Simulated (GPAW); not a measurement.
# How GaAs absorbs and reflects light, part 2 of 2

Wanted: where GaAs starts to absorb, how strongly, and its refractive index.

GPAW 26.7.0; DFT, LDA, plane-wave PAW (GPAW data sets), scalar-relativistic, RPA, optical limit.

So far. Step 2 (Ground state): There is a gap, 0.36 eV on this mesh (points off the mesh can give less), so no carriers' term is needed.

### 4. Dielectric function, RPA (continued)

Sum at mesh points, not converged in k. Table of reflectivity at normal incidence, E ∥ x or z by photon energy; read off at these points:

photon energy (eV), reflectivity at normal incidence, E ∥ x or z (%) and a bar from the least value:
```
    0.000       46.5 ################
    0.250       48.8 ##################
    0.500       37.5 ########
    0.750       29.1 
    1.000       33.1 ####
    1.250       37.1 #######
    1.500       37.5 ########
    1.750       40.1 ##########
    2.000       47.1 ################
    2.250       35.4 ######
    2.500       37.7 ########
    2.750       38.2 ########
    3.000       39.0 #########
    3.250       36.0 ######
    3.500       38.8 #########
    3.750       44.6 ##############
    4.000       52.8 ######################
    4.250       60.1 ############################
    4.500       43.7 #############
    4.750       44.9 ##############
    5.000       57.8 ##########################
    5.173       62.0 ##############################
    5.250       60.9 #############################
    5.500       52.2 #####################
    5.750       56.0 #########################
    5.867       59.1 ###########################
    6.000       57.4 ##########################
    6.250       50.2 ###################
    6.500       49.9 ###################
    6.750       48.1 #################
    7.000       54.9 ########################
    7.210       60.5 #############################
    7.250       60.1 ############################
    7.500       58.7 ###########################
    7.750       54.3 #######################
    8.000       51.7 #####################
    8.250       54.8 #######################
    8.330       55.1 ########################
    8.500       51.0 ####################
    8.750       44.2 ##############
    9.000       48.1 #################
    9.250       44.4 ##############
    9.500       47.4 #################
    9.750       54.1 #######################
   10.000       50.5 ####################
   10.250       51.2 ####################
   10.500       47.8 #################
   10.750       43.8 #############
   11.000       46.4 ################
   11.250       51.1 ####################
   11.500       48.2 #################
   11.750       50.8 ####################
   12.000       50.6 ####################
   12.250       47.0 ################
   12.500       46.9 ################
   12.750       49.6 ###################
   13.000       43.8 #############
   13.250       43.6 #############
   13.500       41.9 ############
   13.750       39.3 #########
```

The Im ε, E ∥ x or z has structure finer than the step of the table below, so its rows give means over 0.5 eV, whole bins alone (the curve runs from 0 to 14.0 eV). Peaks (eV: height): without local fields 0.37: 19.3, 2.02: 18.8, 4.02: 29.1, 4.84: 19.5; with local fields 0.37: 19.4, 2.02: 18.2, 4.07: 25.1, 4.93: 17.2.

Sum at mesh points, not converged in k; values under the direct gap are tails of Lorentzian lines. Im ε, E ∥ x or z against photon energy; means over each step:

| photon energy (eV) | without local fields | with local fields |
| --- | --- | --- |
| 0.5 | 10.8 | 10.8 |
| 1.0 | 2.25 | 2.20 |
| 1.5 | 5.66 | 5.49 |
| 2.0 | 13.2 | 12.7 |
| 2.5 | 10.5 | 9.98 |
| 3.0 | 12.0 | 11.1 |
| 3.5 | 13.3 | 11.4 |
| 4.0 | 24.9 | 21.2 |
| 4.5 | 13.5 | 11.6 |
| 5.0 | 15.5 | 14.4 |
| 5.5 | 8.96 | 7.97 |
| 6.0 | 6.30 | 5.76 |
| 6.5 | 5.63 | 5.00 |
| 7.0 | 4.54 | 4.58 |
| 7.5 | 2.78 | 2.73 |
| 8.0 | 2.57 | 2.38 |
| 8.5 | 2.13 | 1.90 |
| 9.0 | 2.00 | 1.93 |
| 9.5 | 1.66 | 1.79 |
| 10.0 | 1.20 | 1.28 |
| 10.5 | 1.07 | 1.10 |
| 11.0 | 0.954 | 1.08 |
| 11.5 | 0.725 | 0.832 |
| 12.0 | 0.596 | 0.660 |
| 12.5 | 0.551 | 0.596 |
| 13.0 | 0.494 | 0.499 |
| 13.5 | 0.432 | 0.447 |

Sum at mesh points, not converged in k; values under the direct gap are tails of Lorentzian lines. The loss function −Im 1/ε at q → 0, E ∥ x or z by energy loss; read off at these points:

| energy loss (eV) | loss function −Im 1/ε at q → 0, E ∥ x or z |
| --- | --- |
| 0.0 | 0 |
| 0.5 | 0.0625 |
| 1.0 | 0.00998 |
| 1.5 | 0.0244 |
| 2.0 | 0.0315 |
| 2.5 | 0.0463 |
| 3.0 | 0.0542 |
| 3.5 | 0.0433 |
| 4.0 | 0.0387 |
| 4.5 | 0.101 |
| 5.0 | 0.0551 |
| 5.5 | 0.102 |
| 6.0 | 0.106 |
| 6.5 | 0.141 |
| 7.0 | 0.120 |
| 7.5 | 0.144 |
| 8.0 | 0.202 |
| 8.5 | 0.260 |
| 9.0 | 0.280 |
| 9.5 | 0.282 |
| 10.0 | 0.336 |
| 10.5 | 0.439 |
| 11.0 | 0.441 |
| 11.5 | 0.510 |
| 12.0 | 0.592 |
| 12.5 | 0.728 |
| 13.0 | 1.07 |
| 13.5 | 1.36 |

From ε follow the optical constants at some laser and lamp lines:

| wavelength (nm) | n | k | R (%) | 1/α |
| --- | --- | --- | --- | --- |
| 1550 | 3.37 | 0.360 | 29.9 | 343 nm |
| 1064 | 3.94 | 0.298 | 35.7 | 284 nm |
| 800 | 3.92 | 0.762 | 36.8 | 84 nm |
| 450 | 3.50 | 1.545 | 38.2 | 23 nm |
| 405 | 3.37 | 1.709 | 38.8 | 19 nm |
| 308 | 3.92 | 3.120 | 53.8 | 7.9 nm |
| 248 | 2.44 | 3.353 | 57.7 | 5.9 nm |

Below the direct gap, k and the depth come from the tails of the Lorentzian lines, not from transitions.

Rows near the edge hang on the gap, which this functional as a rule makes too small, and phonon-assisted absorption is left out.

### 5. What came out

- electronic dielectric constant ε∞, mean over x, y and z (by symmetry where fewer were run) (RPA): 28.0

In words: At this level (LDA, RPA) GaAs has ε∞ = 28.0 and n = 3.37 at 1550 nm. On the mesh the gap is 0.36 eV and the least direct gap 0.36 eV. Local fields change the static value along x from 29.00 to 27.96 (-4 %). Excitons and phonon-assisted transitions are missing; LDA gaps are as a rule too small, which pulls the onset down and ε∞ up. The sum runs over mesh points 0.17 Å⁻¹ apart with no interpolation, so peaks are partly noise of the mesh; over so small a direct gap single mesh points weigh heavily, so ε∞, n and their changes from run to run can be far off.

What the underlying runs cost (GPAW, LDA, GaAs, 2 atoms, cutoff 500 eV), all on 1 thread of Arm Neoverse V1, shared host:

| run | k-mesh | local-field cutoff | wall time |
| --- | --- | --- | --- |
| SCF | 7×7×7 | – | 4.8 s |
| states at fixed density | 11×11×11 | – | 40 s |
| dielectric function | 11×11×11 | 50 eV | 6 s |

Each time is that of one step. Some steps read the files of earlier runs, which need not all be listed here.

[Machine, clock and banner lines and Python warnings are left out of the logs.]

[Logs are printed without paths, hosts, clocks, repeated set-up lines and the standing remarks that a program may print on its own settings, such as how far it seeks lower states.]

[Hosts, paths, dates, database ids (printed as entryN), source tags and the programs' standing remarks are cut or masked in the printed files.]
